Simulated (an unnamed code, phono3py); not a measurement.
# BAs (F-43m): thermal conductivity with phono3py

Wanted: the sensitivity of κ of BAs to the choices of the transport step.

What experiment has found for this phase:
- thermal conductivity 1160 W/m/K near room temperature (given in “Boron isotope effect on the thermal conductivity of boron arsenide single crystals”, 2019, arxiv:1910.02152)
- thermal conductivity 1000 W/m/K near room temperature (given in “Thermal expansion coefficient and lattice anharmonicity of cubic boron arsenide”, 2019, arxiv:1903.01668)

Main program and level: the unnamed code and phono3py 4.10.0; DFT LDA, scalar-relativistic, plane waves, PAW; PAW set soft_1, in the first sound run; inputs show where later runs differ.

## Step 1: The starting structure

The structure is cubic, space group F-43m (No. 216). Conventional cell: a = 4.732 Å, b = 4.732 Å, c = 4.732 Å, α = 90.00°, β = 90.00°, γ = 90.00°. Nearest to B lie 4 As at 2.05 Å. Nearest to As lie 4 B at 2.05 Å. Farther neighbours are not listed.

Coordinates:

```cif
data_structure
_symmetry_space_group_name_H-M 'F-43m'
_symmetry_Int_Tables_number 216
_cell_length_a 4.7317
_cell_length_b 4.7317
_cell_length_c 4.7317
_cell_angle_alpha 90.000
_cell_angle_beta 90.000
_cell_angle_gamma 90.000
_cell_volume 105.94
loop_
_atom_site_label
_atom_site_type_symbol
_atom_site_symmetry_multiplicity
_atom_site_Wyckoff_symbol
_atom_site_fract_x
_atom_site_fract_y
_atom_site_fract_z
_atom_site_occupancy
B1 B 4 a 0.00000 0.00000 0.00000 1
As1 As 4 d 0.25000 0.25000 0.75000 1
```

## Step 2: Where the constants come from

input.yaml

```yaml
crystal:
  lattice:
    - [0.0, 2.3658309701, 2.3658309701]
    - [2.3658309701, 0.0, 2.3658309701]
    - [2.3658309701, 2.3658309701, 0.0]
  atoms:
    - { symbol: B, position: [0.0, 0.0, 0.0] }
    - { symbol: As, position: [0.25, 0.25, 0.25] }
kpoints:
  mp_grid: { grid: [12, 12, 12] }
hamiltonian:
  xc: lda
  pseudopotentials: { kind: paw, paw: { folder: soft_1 }, xc_functional: pbe }
scf:
  occupations: { method: fixed }
  lower_state_search: "off"
output:
  eigenvalues: true
phonons:
  method: fd
  dielectric: true
  supercell: [4, 4, 4]
  temperatures: { t_max: 1000, t_step: 50 }
  qpath:
    path:
      - [[0.0, 0.0, 0.0], [0.5, 0.0, 0.5], [0.5, 0.25, 0.75], [0.375, 0.375, 0.75], [0.0, 0.0, 0.0], [0.5, 0.5, 0.5], [0.625, 0.25, 0.625], [0.5, 0.25, 0.75], [0.5, 0.5, 0.5], [0.375, 0.375, 0.75]]
      - [[0.625, 0.25, 0.625], [0.5, 0.0, 0.5]]
    npoints: 10
  third_order: { supercell: [4, 4, 4], pair_cutoff: 5.306 }
  lattice_thermal_conductivity:
    qmesh: [23, 23, 23]
    temperatures: [100.0, 150.0, 200.0, 300.0, 400.0, 500.0, 600.0, 800.0]
    isotope_mass_variance: [{ species: As, variance: 0.0 }, { species: B, variance: 0.001354 }]
    solution: relaxation_time
```

The run is started by

```sh
dft run input.yaml --threads 18 --pin off --max-ram 92160MiB --backend cuda --events-out ev --progress --plain --runs-dir out --max-vram 78GiB
```

Wall time 24 min (1 × NVIDIA GB200 with 18 threads of Arm Neoverse V2, shared host); peak memory 4.2 GiB; 3.1 h of CPU time.

This step gave:

| Quantity | Value |
| --- | --- |
| highest frequency | 740.7 cm⁻¹ |
| κ at 300 K (relaxation time) | 1072 W/m/K |
| dipole term | run |
| third-order blocks | 2102 |

## Step 3: Relaxation-time solution

The base run: each mode relaxes on its own with natural isotopes, and rates are split into normal and umklapp parts.

This step: DFT LDA, scalar-relativistic, plane waves, PAW; PAW set soft_1; phono3py on the unnamed code's force constants (phono3py 4.10.0).

phono3py.yaml

```yaml
phono3py:
  version: "4.10.0"
  frequency_unit_conversion_factor: 15.633302
  symmetry_tolerance: 1.00000e-05

physical_unit:
  atomic_mass: "AMU"
  length: "angstrom"

space_group:
  type: "F-43m"
  number: 216
  Hall_symbol: "F -4 2 3"

primitive_matrix:
- [  1.000000000000000,  0.000000000000000,  0.000000000000000 ]
- [  0.000000000000000,  1.000000000000000,  0.000000000000000 ]
- [  0.000000000000000,  0.000000000000000,  1.000000000000000 ]

supercell_matrix:
- [   4,   0,   0 ]
- [   0,   4,   0 ]
- [   0,   0,   4 ]

# [primitive_cell block left out]
unit_cell:
  lattice:
  - [     0.000000000000000,     2.365830970100000,     2.365830970100000 ] # a
  - [     2.365830970100000,     0.000000000000000,     2.365830970100000 ] # b
  - [     2.365830970100000,     2.365830970100000,     0.000000000000000 ] # c
  points:
  - symbol: B # 1
    coordinates: [  0.000000000000000,  0.000000000000000,  0.000000000000000 ]
    mass: 10.810000
    reduced_to: 1
  - symbol: As # 2
    coordinates: [  0.250000000000000,  0.250000000000000,  0.250000000000000 ]
    mass: 74.921595
    reduced_to: 2

# [supercell block left out]
phonon_supercell_matrix:
- [   4,   0,   0 ]
- [   0,   4,   0 ]
- [   0,   0,   4 ]

# [phonon_primitive_cell block left out]
# [phonon_supercell block left out]
nac:
  born_effective_charge:
  - # 1 (B)
    - [ -0.539155898216357,  0.000000000000000,  0.000000000000000 ]
    - [  0.000000000000000, -0.539155898216357,  0.000000000000000 ]
    - [  0.000000000000000,  0.000000000000000, -0.539155898216357 ]
  - # 2 (As)
    - [  0.539155898216357,  0.000000000000000,  0.000000000000000 ]
    - [  0.000000000000000,  0.539155898216357,  0.000000000000000 ]
    - [  0.000000000000000,  0.000000000000000,  0.539155898216357 ]
  dielectric_constant:
    - [  9.631942988848566,  0.000000000000000,  0.000000000000000 ]
    - [  0.000000000000000,  9.631942988848568,  0.000000000000000 ]
    - [  0.000000000000000,  0.000000000000000,  9.631942988848571 ]
  unit_conversion_factor: 14.399645
```

The run is started by

```sh
phono3py phono3py.yaml --mesh 23 23 23 --br --isotope --nu --ts 100 150 200 300 400 500 600 800
```

What it wrote:

```text
Rust backend (phonors) using rayon (8 threads).
Running in phono3py.load mode.
Spglib version 2.8.0
----------------------------- General settings -----------------------------
Run mode: conductivity-RTA
HDF5 data compression filter: gzip
Crystal structure was read from "phono3py.yaml".
Supercell (dim): [4 4 4]
Phonon supercell (dim-fc2): [4 4 4]
Primitive matrix:
  [1. 0. 0.]
  [0. 1. 0.]
  [0. 0. 1.]
Spacegroup: F-43m (216)
Use -v option to watch primitive cell, unit cell, and supercell structures.
NAC parameters were read from "phono3py.yaml".
fc3 was read from "fc3.hdf5".
fc2 was read from "fc2.hdf5".
----------------------------- Force constants ------------------------------
Max drift of fc3: -0.00000500 (zxx) -0.00000500 (zxx) -0.00000500 (zxx)
Max drift of fc2: 0.00000800 (xx) 0.00000800 (xx)
--------------------------- Calculation settings ---------------------------
Non-analytical term correction (NAC): True
NAC unit conversion factor:  14.39964
BZ integration: Tetrahedron-method
Temperature:  100.0  150.0  200.0  300.0  400.0 ... 800.0
Cutoff frequency: 0.01
Mesh sampling: [ 23 23 23 ]
Generating grid system ... [ 23 23 23 ]
fc3-r2q-transformation over three atoms: True
--------------------------- Phonon calculations ----------------------------
Use NAC by Gonze et al. (no real space sum in current implementation)
  PRB 50, 13035(R) (1994), PRB 55, 10355 (1997)
  G-cutoff distance: 1.39, Number of G-points: 307, Lambda: 0.45
Running harmonic phonon calculations...
-------------------- Lattice thermal conductivity (RTA) --------------------
Running heat capacity calculations...
Running velocity calculations...
Running isotope scattering calculations with tetrahedron method...
======================= Grid point 0 (1/364) =======================
q-point: ( 0.00  0.00  0.00)
Boundary mean free path (millimeter): 1000.000
Mass variance parameters: 1.35e-03 0.00e+00
Number of triplets: 364
Frequency     group velocity (x, y, z)     |gv|
   0.006   (  -0.000    0.000    0.000)    0.000
   0.006   (  -0.000   -0.000    0.000)    0.000
   0.006   (  -0.000    0.000    0.000)    0.000
  20.983   (   0.000    0.000    0.000)    0.000
  20.983   (   0.000    0.000    0.000)    0.000
  20.983   (   0.000    0.000    0.000)    0.000
======================= Grid point 1 (2/364) =======================
q-point: ( 0.04  0.00  0.00)
Boundary mean free path (millimeter): 1000.000
Mass variance parameters: 1.35e-03 0.00e+00
Number of triplets: 1156
Frequency     group velocity (x, y, z)     |gv|
   0.704   ( -25.235   25.235   25.235)   43.708
   0.704   ( -25.235   25.235   25.235)   43.708
   1.273   ( -45.962   45.962   45.962)   79.608
  20.962   (   1.556   -1.556   -1.556)    2.695
  20.962   (   1.556   -1.556   -1.556)    2.695
  21.117   (  -0.481    0.481    0.481)    0.833
[361 grid points left out]
======================= Grid point 2943 (364/364) =======================
q-point: (-0.26  0.48  0.22)
Boundary mean free path (millimeter): 1000.000
Mass variance parameters: 1.35e-03 0.00e+00
Number of triplets: 3180
Frequency     group velocity (x, y, z)     |gv|
   6.711   (   7.614    2.955   -0.000)    8.167
   7.699   (  -2.529   16.733   -0.000)   16.923
   8.046   (   1.383  -17.557    0.000)   17.611
  18.900   (   0.502   -0.298   -0.000)    0.584
  19.243   (  -2.436    0.049    0.000)    2.437
  21.488   (  -0.014   -1.734    0.000)    1.734
=================== End of collection of collisions ===================
----------- Thermal conductivity (W/m-k) with tetrahedron method -----------
#  T(K)        xx         yy         zz         yz         xz         xy
  100.0    2193.446   2193.446   2193.446     -0.000      0.000      0.000
  150.0    1773.528   1773.528   1773.528     -0.000      0.000      0.000
  200.0    1465.528   1465.528   1465.528     -0.000      0.000      0.000
  300.0    1070.752   1070.752   1070.752     -0.000      0.000      0.000
  400.0     838.951    838.951    838.951     -0.000      0.000      0.000
  500.0     688.538    688.538    688.538     -0.000      0.000      0.000
  600.0     583.486    583.486    583.486     -0.000      0.000      0.000
  800.0     446.767    446.767    446.767     -0.000      0.000      0.000

Thermal conductivity related properties were written into
"kappa-m232323.hdf5".
Summary of calculation was written in "phono3py.yaml".
```

The job ended after 6.5 min (8 threads; peak memory 0.11 GiB).

This step gave:

```
κ at 300 K                                       : 1071 W/m/K
κ xx, yy, zz at 300 K                            : 1071, 1071, 1071 W/m/K
normal share of three-phonon scattering at 300 K : 0.829
```

W/m/K. Kappa, by row:

```tsv
T (K)	xx	yy	zz	yz	xz	xy
100	2193	2193	2193	0	0	0
150	1774	1774	1774	0	0	0
200	1466	1466	1466	0	0	0
300	1071	1071	1071	0	0	0
400	839	839	839	0	0	0
500	688.5	688.5	688.5	0	0	0
600	583.5	583.5	583.5	0	0	0
800	446.8	446.8	446.8	0	0	0
```

The lattice thermal conductivity, xx by temperature:

```tsv
temperature (K)	lattice thermal conductivity, xx (W/m/K)
100	2193
150	1774
200	1466
300	1071
400	839
500	688
600	584
800	447
```

The mean scattering rate at 300 K by frequency:

```tsv
frequency (THz)	normal (1/ps)	umklapp (1/ps)
0.46	8.0e-4	3.5e-5
1.39	0.00313	3.0e-4
2.32	0.00826	0.00212
3.24	0.00667	8.6e-4
4.17	0.00413	7.8e-4
5.09	0.00263	4.3e-4
6.02	0.00195	3.2e-4
6.95	0.00308	1.8e-4
7.87	0.00919	7.2e-4
8.80	0.0101	0.00283
9.72	0.0125	0.00615
10.65	-	-
11.58	-	-
12.50	-	-
13.43	-	-
14.36	-	-
15.28	-	-
16.21	-	-
17.13	-	-
18.06	-	-
18.99	0.0264	0.0138
19.91	0.0129	0.0015
20.84	0.00854	8.0e-7
21.77	0.0577	0.0228
```

The base value at 300 K is 1071 W/(m K).

The lattice thermal conductivity, xx is 1071 W/m/K at 300 K, going as T^-0.9 above 200 K.

## Step 4: Two programs, one set of constants

This step: DFT LDA, scalar-relativistic, plane waves, PAW; PAW set soft_1 (unnamed code).

The unnamed code's figure includes its coherence part. Comparison, by row:

```tsv
T (K)	unnamed-code RTA (W/m/K)	phono3py RTA (W/m/K)	difference (%)
100	2198	2193	-0.23
150	1776	1774	-0.11
200	1467	1466	-0.07
300	1072	1071	-0.09
400	839.6	839	-0.07
500	689	688.5	-0.07
600	583.9	583.5	-0.07
800	447.1	446.8	-0.07
```

## Step 5: Without isotopes, third order supercell 4×4×4, supercell 4×4×4

Leaving out the isotope term shows how much the natural mass disorder scatters.

This step: DFT LDA, scalar-relativistic, plane waves, PAW; PAW set soft_1; phono3py on the unnamed code's force constants (phono3py 4.10.0).

phono3py.yaml is that of step 3.

The run is started by

```sh
phono3py phono3py.yaml --mesh 23 23 23 --br --ts 100 150 200 300 400 500 600 800
```

What it wrote:

```text
[banner, memory and clock lines left out]
Rust backend (phonors) using rayon (8 threads).
Running in phono3py.load mode.
Spglib version 2.8.0
----------------------------- General settings -----------------------------
Run mode: conductivity-RTA
HDF5 data compression filter: gzip
Crystal structure was read from "phono3py.yaml".
Supercell (dim): [4 4 4]
Phonon supercell (dim-fc2): [4 4 4]
Primitive matrix:
  [1. 0. 0.]
  [0. 1. 0.]
  [0. 0. 1.]
Spacegroup: F-43m (216)
Use -v option to watch primitive cell, unit cell, and supercell structures.
NAC parameters were read from "phono3py.yaml".
fc3 was read from "fc3.hdf5".
fc2 was read from "fc2.hdf5".
----------------------------- Force constants ------------------------------
Max drift of fc3: -0.00000500 (zxx) -0.00000500 (zxx) -0.00000500 (zxx)
Max drift of fc2: 0.00000800 (xx) 0.00000800 (xx)
--------------------------- Calculation settings ---------------------------
Non-analytical term correction (NAC): True
NAC unit conversion factor:  14.39964
BZ integration: Tetrahedron-method
Temperature:  100.0  150.0  200.0  300.0  400.0 ... 800.0
Cutoff frequency: 0.01
Mesh sampling: [ 23 23 23 ]
Generating grid system ... [ 23 23 23 ]
fc3-r2q-transformation over three atoms: True
--------------------------- Phonon calculations ----------------------------
  PRB 50, 13035(R) (1994), PRB 55, 10355 (1997)
  G-cutoff distance: 1.39, Number of G-points: 307, Lambda: 0.45
Running harmonic phonon calculations...
-------------------- Lattice thermal conductivity (RTA) --------------------
Running heat capacity calculations...
Running velocity calculations...
======================= Grid point 0 (1/364) =======================
q-point: ( 0.00  0.00  0.00)
Boundary mean free path (millimeter): 1000.000
Number of triplets: 364
Frequency     group velocity (x, y, z)     |gv|
   0.006   (  -0.000    0.000    0.000)    0.000
   0.006   (  -0.000   -0.000    0.000)    0.000
   0.006   (  -0.000    0.000    0.000)    0.000
  20.983   (   0.000    0.000    0.000)    0.000
  20.983   (   0.000    0.000    0.000)    0.000
  20.983   (   0.000    0.000    0.000)    0.000
======================= Grid point 1 (2/364) =======================
q-point: ( 0.04  0.00  0.00)
Boundary mean free path (millimeter): 1000.000
Number of triplets: 1156
Frequency     group velocity (x, y, z)     |gv|
   0.704   ( -25.235   25.235   25.235)   43.708
   0.704   ( -25.235   25.235   25.235)   43.708
   1.273   ( -45.962   45.962   45.962)   79.608
  20.962   (   1.556   -1.556   -1.556)    2.695
  20.962   (   1.556   -1.556   -1.556)    2.695
  21.117   (  -0.481    0.481    0.481)    0.833
[361 grid points left out]
======================= Grid point 2943 (364/364) =======================
q-point: (-0.26  0.48  0.22)
Boundary mean free path (millimeter): 1000.000
Number of triplets: 3180
Frequency     group velocity (x, y, z)     |gv|
   6.711   (   7.614    2.955   -0.000)    8.167
   7.699   (  -2.529   16.733   -0.000)   16.923
   8.046   (   1.383  -17.557    0.000)   17.611
  18.900   (   0.502   -0.298   -0.000)    0.584
  19.243   (  -2.436    0.049    0.000)    2.437
  21.488   (  -0.014   -1.734    0.000)    1.734
=================== End of collection of collisions ===================
----------- Thermal conductivity (W/m-k) with tetrahedron method -----------
#  T(K)        xx         yy         zz         yz         xz         xy
  100.0    3192.605   3192.605   3192.605     -0.000      0.000      0.000
  150.0    2324.967   2324.967   2324.967     -0.000      0.000      0.000
  200.0    1823.997   1823.997   1823.997     -0.000      0.000      0.000
  300.0    1272.166   1272.166   1272.166     -0.000      0.000      0.000
  400.0     975.156    975.156    975.156     -0.000      0.000      0.000
  500.0     789.464    789.464    789.464     -0.000      0.000      0.000
  600.0     662.557    662.557    662.557     -0.000      0.000      0.000
  800.0     500.671    500.671    500.671     -0.000      0.000      0.000

Thermal conductivity related properties were written into
"kappa-m232323.hdf5".
Summary of calculation was written in "phono3py.yaml".
```

Run time: 5.9 min. Hardware: 8 threads; peak memory 0.11 GiB.

This step gave:

```
κ at 300 K            : 1272 W/m/K
κ xx, yy, zz at 300 K : 1272, 1272, 1272 W/m/K
```

W/m/K. Kappa, by row:

```tsv
T (K)	xx	yy	zz	yz	xz	xy
100	3193	3193	3193	0	0	0
150	2325	2325	2325	0	0	0
200	1824	1824	1824	0	0	0
300	1272	1272	1272	0	0	0
400	975.2	975.2	975.2	0	0	0
500	789.5	789.5	789.5	0	0	0
600	662.6	662.6	662.6	0	0	0
800	500.7	500.7	500.7	0	0	0
```

κ at 300 K goes from 1071 in the base run to 1272 W/(m K).

## Step 6: Another q-mesh, third order supercell 4×4×4, supercell 4×4×4

The q-mesh of the transport sums changes, with the same scattering terms.

phono3py.yaml is that of step 5.

The run is started by

```sh
phono3py phono3py.yaml --mesh 5 5 5 --br --isotope --ts 100 300 600
```

What it wrote:

```text
[banner, memory and clock lines left out]
Rust backend (phonors) using rayon (8 threads).
Running in phono3py.load mode.
Spglib version 2.8.0
----------------------------- General settings -----------------------------
Run mode: conductivity-RTA
HDF5 data compression filter: gzip
Crystal structure was read from "phono3py.yaml".
Supercell (dim): [4 4 4]
Phonon supercell (dim-fc2): [4 4 4]
Primitive matrix:
  [1. 0. 0.]
  [0. 1. 0.]
  [0. 0. 1.]
Spacegroup: F-43m (216)
Use -v option to watch primitive cell, unit cell, and supercell structures.
NAC parameters were read from "phono3py.yaml".
fc3 was read from "fc3.hdf5".
fc2 was read from "fc2.hdf5".
----------------------------- Force constants ------------------------------
Max drift of fc3: -0.00000500 (zxx) -0.00000500 (zxx) -0.00000500 (zxx)
Max drift of fc2: 0.00000800 (xx) 0.00000800 (xx)
--------------------------- Calculation settings ---------------------------
Non-analytical term correction (NAC): True
NAC unit conversion factor:  14.39964
BZ integration: Tetrahedron-method
Temperature:  100.0  300.0  600.0
Cutoff frequency: 0.01
Mesh sampling: [ 5 5 5 ]
Generating grid system ... [ 5 5 5 ]
fc3-r2q-transformation over three atoms: True
--------------------------- Phonon calculations ----------------------------
  PRB 50, 13035(R) (1994), PRB 55, 10355 (1997)
  G-cutoff distance: 1.39, Number of G-points: 307, Lambda: 0.45
Running harmonic phonon calculations...
-------------------- Lattice thermal conductivity (RTA) --------------------
Running heat capacity calculations...
Running velocity calculations...
Running isotope scattering calculations with tetrahedron method...
======================= Grid point 0 (1/10) =======================
q-point: ( 0.00  0.00  0.00)
Boundary mean free path (millimeter): 1000.000
Mass variance parameters: 1.35e-03 0.00e+00
Number of triplets: 10
Frequency     group velocity (x, y, z)     |gv|
   0.006   (  -0.000    0.000    0.000)    0.000
   0.006   (  -0.000   -0.000    0.000)    0.000
   0.006   (  -0.000    0.000    0.000)    0.000
  20.983   (   0.000    0.000    0.000)    0.000
  20.983   (   0.000    0.000    0.000)    0.000
  20.983   (   0.000    0.000    0.000)    0.000
======================= Grid point 1 (2/10) =======================
q-point: ( 0.20  0.00  0.00)
Boundary mean free path (millimeter): 1000.000
Mass variance parameters: 1.35e-03 0.00e+00
Number of triplets: 19
Frequency     group velocity (x, y, z)     |gv|
   2.883   ( -17.141   17.141   17.141)   29.689
   2.883   ( -17.141   17.141   17.141)   29.689
   5.546   ( -38.280   38.280   38.280)   66.303
  20.621   (   4.228   -4.228   -4.228)    7.324
  20.621   (   4.228   -4.228   -4.228)    7.324
  21.205   (  -0.966    0.966    0.966)    1.672
[7 grid points left out]
======================= Grid point 40 (10/10) =======================
q-point: ( 0.60  0.40  0.20)
Boundary mean free path (millimeter): 1000.000
Mass variance parameters: 1.35e-03 0.00e+00
Number of triplets: 39
Frequency     group velocity (x, y, z)     |gv|
   6.276   (   0.000    1.270   18.045)   18.090
   7.084   (  -0.000   25.874    8.457)   27.221
   8.285   (   0.000  -13.710    7.059)   15.421
  19.027   (  -0.000   -4.867   -5.178)    7.106
  19.426   (   0.000    0.537   -8.397)    8.415
  21.490   (  -0.000   -4.264    3.099)    5.271
=================== End of collection of collisions ===================
----------- Thermal conductivity (W/m-k) with tetrahedron method -----------
#  T(K)        xx         yy         zz         yz         xz         xy
  100.0    2348.715   2348.715   2348.715     -0.000      0.000      0.000
  300.0    2181.030   2181.030   2181.030     -0.000      0.000      0.000
  600.0    1463.003   1463.003   1463.003     -0.000      0.000      0.000

Thermal conductivity related properties were written into
"kappa-m555.hdf5".
Summary of calculation was written in "phono3py.yaml".
```

The job ended after 0.93 s (8 threads; peak memory 0.09 GiB; 1.4 s of CPU time).

This step gave:

- κ at 300 K: 2181 W/m/K
- κ xx, yy, zz at 300 K: 2181, 2181, 2181 W/m/K

W/m/K. Kappa, by row:

```tsv
T (K)	xx	yy	zz	yz	xz	xy
100	2349	2349	2349	0	0	0
300	2181	2181	2181	0	0	0
600	1463	1463	1463	0	0	0
```

This mesh is too coarse for the transport sums: κ at 300 K comes out at 2181 against 1071 W/(m K) in the base run.

[end of part 1 of 2]

[Logs are printed without paths, hosts, clocks, repeated set-up lines and the standing remarks that a program may print on its own settings, such as how far it seeks lower states.]

[Hosts, paths, dates, database ids (printed as entryN), source tags and the programs' standing remarks are cut or masked in the printed files.]

[A step with changed settings may run another functional than the one named; its input shows which.]

[Pressures of single members of a volume series are the stress at the run's cutoff; with an incomplete basis they can lie off −dE/dV of the same runs, and they are not shown converged.]
